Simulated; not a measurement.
## H_N in Al3GaN4 (Pm), charge −1

Aim: the structure, spin and electronic states of H_N in Al3GaN4 (Pm) with charge −1. The model is a cell of 96 host atoms with 1 N taken out and 1 H put in.

Program: an electronic-structure code. Level of theory: plane-wave PAW DFT, PBEsol; relaxation and single points of a defect supercell at fixed charge in a uniform background. Results are calculated unless marked as measured.

### Step 1. Set-up

The cell holds 96 atoms: 36 Al, 12 Ga, 47 N and 1 H. Cell: a = 10.087 Å, b = 9.390 Å, c = 10.836 Å, α = 90.0°, β = 90.0°, γ = 90.0°. It derives from Al3GaN4 (space group Pm). Nearest the centre at fractional (0.561, 0.500, 0.584): H78 at 0.00 Å, Al66 at 1.90 Å, Al91 at 1.90 Å, Al75 at 1.90 Å, Al73 at 1.91 Å, N23 at 3.07 Å, N48 at 3.09 Å, N32 at 3.09 Å. The cell carries charge −1.

The host's dielectric constants go in as inputs: (4.99, 4.79, 4.80) for the electrons alone, (9.98, 8.63, 8.67) with the ions, from a response run on this crystal (DFPT, PBEsol) at that run's own cell.

The cell's shortest repeat is 9.4 Å.

Spin is on, and the cell's moment is fixed at 1 μB.

### Step 2. Relaxation, PBEsol

Random displacements of about 0.05 Å break the site symmetry at the start, so that the relaxation can reach a distorted minimum if there is one. Forces are taken at one point at (¼, ¼, ¼). The cell holds 1 electron more than the neutral one, with a uniform background that keeps it neutral on the whole. The electron count is odd, so at least one spin is unpaired; this run locks the moment at 1 μB.

The input, qm1_M1.relax/input.yaml:

```yaml
crystal:
  lattice:
    - [10.08692036, 0.0, 0.00025278]
    - [0.0, 9.39015678, 0.0]
    - [-0.00644816, 0.0, 10.83601904]
  atoms:
    - { symbol: Al, position: [0.25011429, 0.16666667, 0.08366547] }
    - { symbol: Al, position: [0.00045975, 0.16666667, 0.41740262] }
    - { symbol: Al, position: [0.00054363, 0.0, 0.16584607] }
    - { symbol: Ga, position: [0.24970976, 0.0, 0.33310101] }
    - { symbol: "N", position: [0.05558729, 0.0, 0.33316331] }
    - { symbol: "N", position: [0.06122767, 0.16666667, 0.08357752] }
    - { symbol: "N", position: [0.31256195, 0.16666667, 0.42009678] }
    - { symbol: "N", position: [0.31159516, 0.0, 0.16314772] }
    - { symbol: Al, position: [0.25011429, 0.16666667, 0.58366547] }
    - { symbol: Al, position: [0.00045975, 0.16666667, 0.91740262] }
    - { symbol: Al, position: [0.00054363, 0.0, 0.66584607] }
    - { symbol: Ga, position: [0.24970976, 0.0, 0.83310101] }
    - { symbol: "N", position: [0.05558729, 0.0, 0.83316331] }
    - { symbol: "N", position: [0.06122767, 0.16666667, 0.58357752] }
    - { symbol: "N", position: [0.31256195, 0.16666667, 0.92009678] }
    - { symbol: "N", position: [0.31159516, 0.0, 0.66314772] }
    - { symbol: Al, position: [0.25011429, 0.5, 0.08366547] }
    - { symbol: Al, position: [0.00045975, 0.5, 0.41740262] }
    - { symbol: Al, position: [0.00054363, 0.33333333, 0.16584607] }
    - { symbol: Ga, position: [0.24970976, 0.33333333, 0.33310101] }
    - { symbol: "N", position: [0.05558729, 0.33333333, 0.33316331] }
    - { symbol: "N", position: [0.06122767, 0.5, 0.08357752] }
    - { symbol: "N", position: [0.31256195, 0.5, 0.42009678] }
    - { symbol: "N", position: [0.31159516, 0.33333333, 0.16314772] }
    - { symbol: Al, position: [0.25011429, 0.5, 0.58366547] }
    - { symbol: Al, position: [0.00045975, 0.5, 0.91740262] }
    - { symbol: Al, position: [0.00054363, 0.33333333, 0.66584607] }
    - { symbol: Ga, position: [0.24970976, 0.33333333, 0.83310101] }
    - { symbol: "N", position: [0.05558729, 0.33333333, 0.83316331] }
    - { symbol: "N", position: [0.06122767, 0.5, 0.58357752] }
    - { symbol: "N", position: [0.31256195, 0.5, 0.92009678] }
    - { symbol: "N", position: [0.31159516, 0.33333333, 0.66314772] }
    - { symbol: Al, position: [0.25011429, 0.83333333, 0.08366547] }
    - { symbol: Al, position: [0.00045975, 0.83333333, 0.41740262] }
    - { symbol: Al, position: [0.00054363, 0.66666667, 0.16584607] }
    - { symbol: Ga, position: [0.24970976, 0.66666667, 0.33310101] }
    - { symbol: "N", position: [0.05558729, 0.66666667, 0.33316331] }
    - { symbol: "N", position: [0.06122767, 0.83333333, 0.08357752] }
    - { symbol: "N", position: [0.31256195, 0.83333333, 0.42009678] }
    - { symbol: "N", position: [0.31159516, 0.66666667, 0.16314772] }
    - { symbol: Al, position: [0.25011429, 0.83333333, 0.58366547] }
    - { symbol: Al, position: [0.00045975, 0.83333333, 0.91740262] }
    - { symbol: Al, position: [0.00054363, 0.66666667, 0.66584607] }
    - { symbol: Ga, position: [0.24970976, 0.66666667, 0.83310101] }
    - { symbol: "N", position: [0.05558729, 0.66666667, 0.83316331] }
    - { symbol: "N", position: [0.06122767, 0.83333333, 0.58357752] }
    - { symbol: "N", position: [0.31256195, 0.83333333, 0.92009678] }
    - { symbol: "N", position: [0.31159516, 0.66666667, 0.66314772] }
    - { symbol: Al, position: [0.75011429, 0.16666667, 0.08366547] }
    - { symbol: Al, position: [0.50045975, 0.16666667, 0.41740262] }
    - { symbol: Al, position: [0.50054363, 0.0, 0.16584607] }
    - { symbol: Ga, position: [0.74970976, 0.0, 0.33310101] }
    - { symbol: "N", position: [0.55558729, 0.0, 0.33316331] }
    - { symbol: "N", position: [0.56122767, 0.16666667, 0.08357752] }
    - { symbol: "N", position: [0.81256195, 0.16666667, 0.42009678] }
    - { symbol: "N", position: [0.81159516, 0.0, 0.16314772] }
    - { symbol: Al, position: [0.75011429, 0.16666667, 0.58366547] }
    - { symbol: Al, position: [0.50045975, 0.16666667, 0.91740262] }
    - { symbol: Al, position: [0.50054363, 0.0, 0.66584607] }
    - { symbol: Ga, position: [0.74970976, 0.0, 0.83310101] }
    - { symbol: "N", position: [0.55558729, 0.0, 0.83316331] }
    - { symbol: "N", position: [0.56122767, 0.16666667, 0.58357752] }
    - { symbol: "N", position: [0.81256195, 0.16666667, 0.92009678] }
    - { symbol: "N", position: [0.81159516, 0.0, 0.66314772] }
    - { symbol: Al, position: [0.75011429, 0.5, 0.08366547] }
    - { symbol: Al, position: [0.50045975, 0.5, 0.41740262] }
    - { symbol: Al, position: [0.50054363, 0.33333333, 0.16584607] }
    - { symbol: Ga, position: [0.74970976, 0.33333333, 0.33310101] }
    - { symbol: "N", position: [0.55558729, 0.33333333, 0.33316331] }
    - { symbol: "N", position: [0.56122767, 0.5, 0.08357752] }
    - { symbol: "N", position: [0.81256195, 0.5, 0.42009678] }
    - { symbol: "N", position: [0.81159516, 0.33333333, 0.16314772] }
    - { symbol: Al, position: [0.75011429, 0.5, 0.58366547] }
    - { symbol: Al, position: [0.50045975, 0.5, 0.91740262] }
    - { symbol: Al, position: [0.50054363, 0.33333333, 0.66584607] }
    - { symbol: Ga, position: [0.74970976, 0.33333333, 0.83310101] }
    - { symbol: "N", position: [0.55558729, 0.33333333, 0.83316331] }
    - { symbol: H, position: [0.56122767, 0.5, 0.58357752] }
    - { symbol: "N", position: [0.81256195, 0.5, 0.92009678] }
    - { symbol: "N", position: [0.81159516, 0.33333333, 0.66314772] }
    - { symbol: Al, position: [0.75011429, 0.83333333, 0.08366547] }
    - { symbol: Al, position: [0.50045975, 0.83333333, 0.41740262] }
    - { symbol: Al, position: [0.50054363, 0.66666667, 0.16584607] }
    - { symbol: Ga, position: [0.74970976, 0.66666667, 0.33310101] }
    - { symbol: "N", position: [0.55558729, 0.66666667, 0.33316331] }
    - { symbol: "N", position: [0.56122767, 0.83333333, 0.08357752] }
    - { symbol: "N", position: [0.81256195, 0.83333333, 0.42009678] }
    - { symbol: "N", position: [0.81159516, 0.66666667, 0.16314772] }
    - { symbol: Al, position: [0.75011429, 0.83333333, 0.58366547] }
    - { symbol: Al, position: [0.50045975, 0.83333333, 0.91740262] }
    - { symbol: Al, position: [0.50054363, 0.66666667, 0.66584607] }
    - { symbol: Ga, position: [0.74970976, 0.66666667, 0.83310101] }
    - { symbol: "N", position: [0.55558729, 0.66666667, 0.83316331] }
    - { symbol: "N", position: [0.56122767, 0.83333333, 0.58357752] }
    - { symbol: "N", position: [0.81256195, 0.83333333, 0.92009678] }
    - { symbol: "N", position: [0.81159516, 0.66666667, 0.66314772] }
  host:
    repeats: [2, 3, 2]
    atoms:
      - { symbol: Al, position: [0.50022857, 0.5, 0.16733093] }
      - { symbol: Al, position: [0.00091951, 0.5, 0.83480524] }
      # ... 6 more atoms of the perfect host
total_charge: -1
basis:
  ecutwfc: 420
  xc_grid: 2
hamiltonian:
  xc: pbesol
kpoints:
  mp_grid: { grid: [1, 1, 1], shift: [0.25, 0.25, 0.25] }
magnetization:
  spin_polarized: true
  initial_magnetization: 1
  spin_locking: { lock_magnetization: hard }
scf:
  occupations: { method: fixed }
  max_iter: 80
output:
  forces: true
  charged_corrections:
    epsilon: [4.99, 4.79, 4.8]
    static_epsilon: [9.98, 8.63, 8.67]
    defect_position: [0.561228, 0.5, 0.583578]
relax:
  f_tol: 0.02
  max_steps: 80
  random_displacement: { amplitude: 0.05, seed: 2139 }
checkpoint:
  write: "../qm1_M1.relax.run"
  compress: false
  write_wavefunctions: true
  write_every: 100000
```

Started as:

```sh
dft run input.yaml --threads 8 --pin off --max-ram 14131MiB --backend cpu --events-out ev --progress --plain --runs-dir out
```

Numbers of over 12 decimals in the logs are rounded to 6 here.

The program printed:

```text
[... repeated set-up lines and file paths are left out, and long positions are rounded to six places ...]
Engine: dft, aarch64-unknown-linux-gnu
Pseudopotentials: kind: paw
Pseudopotential: Al, paw, valence charge 3, recommended cutoff 420 eV (normal), Al.paw
Pseudopotential: Ga, paw, valence charge 13, recommended cutoff 420 eV (normal), Ga.paw
Pseudopotential: N, paw, valence charge 5, recommended cutoff 420 eV (normal), N.paw
Pseudopotential: H, paw, valence charge 1, recommended cutoff 420 eV (normal), H.paw
Functional definition: PBEsol
  exchange = pbesol_x
  correlation = pbesol_c
Crystal: 96 atoms, lattice volume = 1026.364 Å³
Basis set: ecut = 420 eV, 20007 PW (Γ), exchange–correlation on 144×128×150 points (8 copies of the dense FFT grid, shifted against one another)
Bands: 347, of which v1, the nominal top of the filled ones, is band 251 counted from 1 (250 counted from 0)
Symmetry: 1 space group operations
k-points: 1
Non-local potential: Al, projectors of the file, l = 0: 2, l = 1: 2, l = 2: 1
Non-local potential: Ga, projectors of the file, l = 0: 2, l = 1: 2, l = 2: 3, l = 3: 1
Non-local potential: N, projectors of the file, l = 0: 2, l = 1: 2, l = 2: 1
Non-local potential: H, projectors of the file, l = 0: 2, l = 1: 1
PAW form: soft (Blöchl's): semilocal exchange-correlation on the pseudo side does not see the compensation charge
PAW frozen core: Al, regenerated for the run's functional, and the local potential with it (the file was generated under x = pbe(κ = 0.804, μ = 0.219515), c = pbe(β = 0.066725))
PAW frozen core: Ga, regenerated for the run's functional, and the local potential with it (the file was generated under x = pbe(κ = 0.804, μ = 0.219515), c = pbe(β = 0.066725))
PAW frozen core: N, regenerated for the run's functional, and the local potential with it (the file was generated under x = pbe(κ = 0.804, μ = 0.219515), c = pbe(β = 0.066725))
PAW one-centre angular grid: Al, 110 points (default); XC on 64 Gauss nodes
PAW one-centre angular grid: Ga, 590 points (default); XC on 64 Gauss nodes
PAW one-centre angular grid: N, 110 points (default); XC on 64 Gauss nodes
PAW one-centre angular grid: H, 110 points (default); XC on 64 Gauss nodes
Initial density: superposition of atomic densities (chi_scale 0.1, normalization cell, long waves kept (reshape's long-wave potential 0.27 eV rms))
Starting moments: Σ|m| = 1 μB on 96 of 96 sites
Initial wavefunctions: pseudopotential atomic-orbital guess
Functional: x = pbesol(κ = 0.804, μ = 0.123457), c = pbesol(β = 0.046)
SCF iter   1: F=—  HF=-81754.122113 eV  |F-HF|=—  |Δ(HF+E_count)|=         —  Δρ=5.94e-2 (↑5.88e-2 ↓5.94e-2)  dr2=1.63e2  dr2_m=5.10e-2  M=1.000 μB ∫|m|=1.008 μB  β_m=0.30  ethr=3.10e-3  ⟨swp⟩=5.0  Hψ=2090  notcnv=0  defer=188
preconditioner: auto → Resta (q_TF=auto, 2.421 Å⁻¹)  ε∞=3.8  [insulator: Δε(μ)=0.044 eV  Ē_g=15.606 eV  n_scr=252 (ndim 8)  ℏωp=25.9 eV  f_vac=0.000  ε∞_Penn≈3.8]
spin=Collinear: Resta preconditioning applied to the charge; magnetization (m = ρ↑ − ρ↓) channel mixes plain (no charge-response kernel on spin).
SCF iter   2: F=—  HF=-81717.658522 eV  |F-HF|=—  |Δ(HF+E_count)|=    3.65e1  Δρ=3.14e-2 (↑3.10e-2 ↓3.14e-2)  dr2=4.34e1  dr2_m=3.18e-2  M=1.000 μB ∫|m|=1.040 μB  β_m=0.44  ethr=3.10e-3  ⟨swp⟩=2.0  Hψ=1218  notcnv=0  defer=188
SCF iter   3: F=—  HF=-81705.361229 eV  |F-HF|=—  |Δ(HF+E_count)|=    1.23e1  Δρ=1.28e-2 (↑1.28e-2 ↓1.26e-2)  dr2=4.96e0  dr2_m=1.07e-2  M=1.000 μB ∫|m|=1.157 μB  β_m=0.66  ethr=3.10e-3  ⟨swp⟩=2.5  Hψ=1020  notcnv=0  defer=189
SCF iter   4: F=—  HF=-81704.944583 eV  |F-HF|=—  |Δ(HF+E_count)|=   4.17e-1  Δρ=6.55e-3 (↑6.55e-3 ↓6.06e-3)  dr2=2.76e0  dr2_m=2.27e-3  M=1.000 μB ∫|m|=1.082 μB  β_m=0.57  ethr=9.89e-4  ⟨swp⟩=3.0  Hψ=1004  notcnv=0  defer=189
SCF iter   5: F=—  HF=-81704.536204 eV  |F-HF|=—  |Δ(HF+E_count)|=   4.08e-1  Δρ=3.69e-3 (↑3.69e-3 ↓3.22e-3)  dr2=9.36e-1  dr2_m=1.75e-3  M=1.000 μB ∫|m|=1.097 μB  β_m=0.63  ethr=5.51e-4  ⟨swp⟩=2.5  Hψ=639  notcnv=0  defer=189
SCF iter   6: F=—  HF=-81704.408295 eV  |F-HF|=—  |Δ(HF+E_count)|=   1.28e-1  Δρ=2.48e-3 (↑2.48e-3 ↓2.24e-3)  dr2=4.26e-1  dr2_m=1.45e-3  M=1.000 μB ∫|m|=1.112 μB  β_m=0.81  ethr=1.87e-4  ⟨swp⟩=2.0  Hψ=716  notcnv=0  defer=189
SCF iter   7: F=—  HF=-81704.481164 eV  |F-HF|=—  |Δ(HF+E_count)|=   7.29e-2  Δρ=4.13e-3 (↑4.13e-3 ↓2.96e-3)  dr2=1.02e0  dr2_m=7.27e-3  M=1.000 μB ∫|m|=1.350 μB  β_m=0.59  ethr=8.50e-5  ⟨swp⟩=3.0  Hψ=804  notcnv=0  defer=189  recentre
SCF iter   8: F=—  HF=-81704.400714 eV  |F-HF|=—  |Δ(HF+E_count)|=   8.04e-2  Δρ=2.72e-3 (↑2.72e-3 ↓1.24e-3)  dr2=6.65e-2  dr2_m=3.43e-2  M=1.000 μB ∫|m|=1.795 μB  β_m=0.79  ethr=8.50e-5  ⟨swp⟩=2.5  Hψ=802  notcnv=0  defer=189
SCF iter   9: F=—  HF=-81704.466287 eV  |F-HF|=—  |Δ(HF+E_count)|=   6.56e-2  Δρ=2.49e-3 (↑2.49e-3 ↓1.17e-3)  dr2=4.68e-2  dr2_m=3.02e-2  M=1.000 μB ∫|m|=1.984 μB  β_m=0.90  ethr=1.33e-5  ⟨swp⟩=3.0  Hψ=803  notcnv=0  defer=189
SCF iter  10: F=—  HF=-81704.574821 eV  |F-HF|=—  |Δ(HF+E_count)|=   1.09e-1  Δρ=2.02e-3 (↑2.02e-3 ↓5.39e-4)  dr2=1.00e-1  dr2_m=8.13e-3  M=1.000 μB ∫|m|=2.083 μB  β_m=0.87  ethr=9.34e-6  ⟨swp⟩=4.0  Hψ=1024  notcnv=0  defer=189
[...]
relax step  12: F+E_penalty+E_count = -81708.55588972 eV  Δ(F+E_penalty+E_count) = -3.251e-3 eV  max|allowed force component| = 2.227e-1 eV/Å  Δτ_max = 0.1443 Å  (7 SCF iters, dr2 threshold 3.13e-6 eV, accepted)
relax step  13: F+E_penalty+E_count = -81708.57664577 eV  Δ(F+E_penalty+E_count) = -2.076e-2 eV  max|allowed force component| = 7.275e-2 eV/Å  Δτ_max = 0.0755 Å  (6 SCF iters, dr2 threshold 6.65e-6 eV, accepted)
relax step  14: F+E_penalty+E_count = -81708.57985766 eV  Δ(F+E_penalty+E_count) = -3.212e-3 eV  max|allowed force component| = 5.837e-2 eV/Å  Δτ_max = 0.0195 Å  (7 SCF iters, dr2 threshold 5.65e-7 eV, accepted)
relax step  15: F+E_penalty+E_count = -81708.58167613 eV  Δ(F+E_penalty+E_count) = -1.818e-3 eV  max|allowed force component| = 2.210e-2 eV/Å  Δτ_max = 0.0313 Å  (8 SCF iters, accepted)
[...]
relax step  16: F+E_penalty+E_count = -81708.58195344 eV  Δ(F+E_penalty+E_count) = -2.773e-4 eV  max|allowed force component| = 1.097e-2 eV/Å  Δτ_max = 0.0085 Å  (7 SCF iters, accepted)
NSCF: frozen V_eff on 1 k-points
the band table was solved once a step of the walk had ended and its energy, with any forces and stress, was formed, with the checks that follow a solve (3251 applications of the Hamiltonian). They found nothing against the state; [...]
SCF converged after 7 iterations
Stability checked in part: among states of this total moment the steps that led to this state did not find it unstable. No probe was made; neither looks for a lower state of another moment (fixed_total_moment; see scf.lower_state_search)
Magnetization: 1.0000 μB (251.0000 up, 250.0000 down)
Absolute magnetization: 1.0804 μB (∫|ρ↑−ρ↓|, with the PAW one-centre terms)
Spin contamination: 0.0045 ħ² per cell (⟨S²⟩ above its minimum at these occupations)
Per-site moments (μB) at R_I (Å): [(1.6179068505086778e-5, 0.773676), (0.000124184, 0.780576), (4.956948442012809e-6, 0.781449), [... 93 left out ...]
Free energy (F): -81708.581953 eV
Harris-Foulkes:  -81708.581953 eV  (|F-HF|=2.91e-11)
Internal energy: -81708.581953 eV  (E = F + TS)
E sigma→0 (E₀):  -81708.581953 eV
Fermi energy:    10.666479 (↑ 10.666479, ↓ 9.365991) eV
--- Per-component energies (eV) ---
  E_band       = 249.937826
  E_kinetic    = 8568.336700
  E_local      = -38200.324786  (includes V_loc(G=0)·N_el)
  E_nonlocal   = 7669.845897
  E_hartree    = 16850.585003
  E_xc         = -5114.311250
  E_vxc        = -5421.047652  (∫ρ·V_xc dr)
  E_paw        = -45589.783403  (= ΣΔE_a)
  E_vpaw       = -6068.043626  (= ΣTr[D̂ρ^β])
  E_aug_tail   = 0.002173  (compensation charges beyond the density's cutoff)
  E_ewald      = -25905.297671
  E_core_change = 12.365383  (= ΣΔE_core)
  E_smearing   = -0.000000  (= −TS)
  E_closure    = 0.000000  (closes the sum)
  E_deformation_potential = -17.313279  (in the stress; not in F)
  Σ components = -81708.581953   (vs F -81708.581953, Δ=0.00e0)
--- Forces (eV/Å), atoms counted from 1 ---
  atom   1  Al     0.00013482    -0.00027407     0.00068221
  atom   2  Al     0.00052289    -0.00068705     0.00009823
  [... 20 atoms left out ...]
  atom  23  N     -0.00369032    -0.00169079    -0.00149249
  [... 8 atoms left out ...]
  atom  32  N      0.00059007    -0.00350692    -0.00049666
  [... 15 atoms left out ...]
  atom  48  N      0.00023702     0.00041045     0.00050923
  [... 17 atoms left out ...]
  atom  66  Al    -0.00396605    -0.00416647     0.00617845
  [... 6 atoms left out ...]
  atom  73  Al     0.00097378     0.00914132    -0.00824152
  [... 1 atom left out ...]
  atom  75  Al    -0.00875263     0.00133989    -0.00265683
  [... 2 atoms left out ...]
  atom  78  H     -0.01097470    -0.00658563     0.00974477
  [... 1 atom left out ...]
  atom  80  N      0.00423765    -0.00296130    -0.00042706
  [... 10 atoms left out ...]
  atom  91  Al     0.00206790    -0.00204598    -0.00447806
  [... 4 atoms left out ...]
  atom  96  N      0.00138886    -0.00475663     0.00175379
  max |Σ_I F_I| component: 2.99e-5 eV/Å
--- Charged-cell corrections in eV (Makov–Payne, q = -1.000 e, ε = [9.980, 8.630, 8.670]) ---
  F (periodic)     = -81708.581953  (uncorrected; the corrections below are reported, never added to it)
  E_corr1          = +0.221687  (monopole, q²α_M/2ε̄L, of the cell on which ε is isotropic)
  F Makov-Payne    = -81708.360267  (F + E_corr1; no measured alignment; for a localised charge, not one spread in a band: unchecked)
  no potential alignment in this run, which stands beside a crystal: run the host's input off dft write-host-input, and read the two finished runs by dft place-levels (neither reads a slab, a wire or a sheet, whose cell leaves a vacuum)
--- Band table (eV) ---
  k-point 0 ↑: bands = ["-7.5607", "-7.2384", "-7.1769", "-7.1183", [... 339 left out ...] "17.3820", "17.4098", "17.4513", "17.5050"]
  k-point 0 ↓: bands = ["-7.5553", "-7.2320", "-7.1720", "-7.1126", [... 339 left out ...] "17.3905", "17.4249", "17.4803", "17.5270"]
--- Relaxed structure (16 steps of the walk, 16 accepted, 0 SCFs on fresh bases) ---
  F+E_penalty+E_count = -81708.58195344 eV   max|allowed force component| = 1.097e-2 eV/Å
  atoms:
    - { symbol: Al, position: [0.249067, 0.166640, 0.081949] }
    - { symbol: Al, position: [0.000330, 0.166657, 0.415883] }
    [... 20 atoms left out ...]
    - { symbol: N, position: [0.310148, 0.500078, 0.415802] }
    [... 8 atoms left out ...]
    - { symbol: N, position: [0.311273, 0.333323, 0.662151] }
    [... 15 atoms left out ...]
    - { symbol: N, position: [0.304572, 0.671962, 0.664435] }
    [... 17 atoms left out ...]
    - { symbol: Al, position: [0.501438, 0.495935, 0.423783] }
    [... 6 atoms left out ...]
    - { symbol: Al, position: [0.754459, 0.494336, 0.585030] }
    [... 1 atom left out ...]
    - { symbol: Al, position: [0.504636, 0.353541, 0.659266] }
    [... 2 atoms left out ...]
    - { symbol: H, position: [0.629523, 0.500882, 0.692369] }
    [... 1 atom left out ...]
    - { symbol: N, position: [0.820216, 0.327066, 0.662316] }
    [... 10 atoms left out ...]
    - { symbol: Al, position: [0.494395, 0.657276, 0.668119] }
    [... 4 atoms left out ...]
    - { symbol: N, position: [0.815976, 0.667545, 0.659837] }
```

It took 6.8 min on 8 threads of Arm Neoverse V1, shared host; peak memory 3.9 GiB; 52 min of CPU time.

The steps of the relaxation:

| step | energy less that of the first step (eV) | largest force component (eV/Å) |
| --- | --- | --- |
| 1 | 0.0000 | 1.9763 |
| 2 | -1.8423 | 1.0128 |
| 3 | -2.7269 | 0.7680 |
| 4 | -3.0560 | 1.3786 |
| 5 | -3.4111 | 0.6061 |
| 6 | -3.5498 | 0.5734 |
| 7 | -3.6270 | 0.3326 |
| 8 | -3.7216 | 0.3310 |
| 9 | -3.8089 | 0.4420 |
| 10 | -3.8988 | 0.4171 |
| 11 | -3.9749 | 0.1528 |
| 12 | -3.9782 | 0.2227 |
| 13 | -3.9989 | 0.0727 |
| 14 | -4.0022 | 0.0584 |
| 15 | -4.0040 | 0.0221 |
| 16 | -4.0043 | 0.0110 |

The atoms that moved most (Å, from the sites as typed, ahead of the random displacement, the mean shift of all atoms taken out):

| atom | dx | dy | dz | length |
| --- | --- | --- | --- | --- |
| H78 | 0.684 | 0.007 | 1.181 | 1.365 |
| Al75 | 0.037 | 0.189 | -0.069 | 0.204 |
| Al91 | -0.066 | -0.089 | 0.027 | 0.114 |
| N80 | 0.083 | -0.060 | -0.007 | 0.103 |
| N48 | -0.075 | 0.049 | 0.016 | 0.091 |
| Al66 | 0.006 | -0.039 | 0.071 | 0.082 |
| Al73 | 0.040 | -0.054 | 0.017 | 0.069 |
| N93 | -0.028 | 0.048 | 0.036 | 0.066 |

The largest force component ends at 0.0110 eV/Å, within the tolerance of 0.02 eV/Å. The energy fell by 4.00 eV, counted from the randomly displaced start.

Neighbours of H78 at the end:

| atom | distance (Å) |
| --- | --- |
| Al73 | 1.717 |
| Al75 | 1.905 |
| Al91 | 2.021 |
| N77 | 2.327 |
| N93 | 2.367 |
| Ga92 | 2.441 |
| Ga76 | 2.461 |
| N96 | 2.472 |

(Continued in part 2 of 2.)

[Logs are printed without paths, hosts, clocks, repeated set-up lines and the standing remarks that a program may print on its own settings, such as how far it seeks lower states.]

[Hosts, paths, dates, database ids (printed as entryN), source tags and the programs' standing remarks are cut or masked in the printed files.]

[A defect's name tells the site on which it was built; relaxed atoms can leave that site.]

[For some hosts the program warned that the k-mesh of the response run may be too coarse for force constants and the static dielectric constant; such warnings are not shown here.]
